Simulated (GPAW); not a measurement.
Planning a run of GPAW 26.7.0 on WS2 (Tungstenite). The input:

```python
import json
import numpy as np
from gpaw.mpi import world
from gpaw import GPAW

calc = GPAW('gs.gpw').fixed_density(kpts={'size': (6, 6, 6), 'gamma': True},
    parallel={'domain': 1, 'band': 1},
    txt='nscf.txt')
calc.diagonalize_full_hamiltonian(nbands=96)
calc.write('full.gpw', mode='all')
res = {}
kpts = calc.get_ibz_k_points()
res['kpts'] = kpts
res['eigenvalues'] = [calc.get_eigenvalues(kpt=k) for k in range(len(kpts))]
res['n_electrons'] = calc.get_number_of_electrons()

if world.rank == 0:
    with open('result.json', 'w') as f:
        json.dump(res, f, default=lambda x: x.tolist())
```

```sh
mpirun -n 4 gpaw python run.py
```

The stored states that it reads are on a 6×6×6 mesh. It takes space group R3m (No. 160, trigonal). The conventional cell has a = 3.158 Å, b = 3.158 Å, c = 18.490 Å, α = 90.00°, β = 90.00°, γ = 120.00°. Nearest to W lie 6 S at 2.39 to 2.42 Å. Nearest to S lie 3 W at 2.39 Å. S has 3 W at 2.42 Å nearest. Farther neighbours and most contacts between anions are not listed.

Q: How long will it take on 4 MPI ranks of Arm Neoverse V1, shared host, and how much memory?

It took 24 s; on shared hardware allow 12 s to 47 s. Peak host memory was 1.4 GiB.

[Paths, hosts, dates, memory and timing lines, banners, echoed tables and standing remarks are left out of the program output.]

[Logs are printed without paths, hosts, clocks, repeated set-up lines and the standing remarks that a program may print on its own settings, such as how far it seeks lower states.]

[Runs of the session that timed out or met a known fault of the program may be left out.]

[Hosts, paths, dates, database ids (printed as entryN), source tags and the programs' standing remarks are cut or masked in the printed files.]
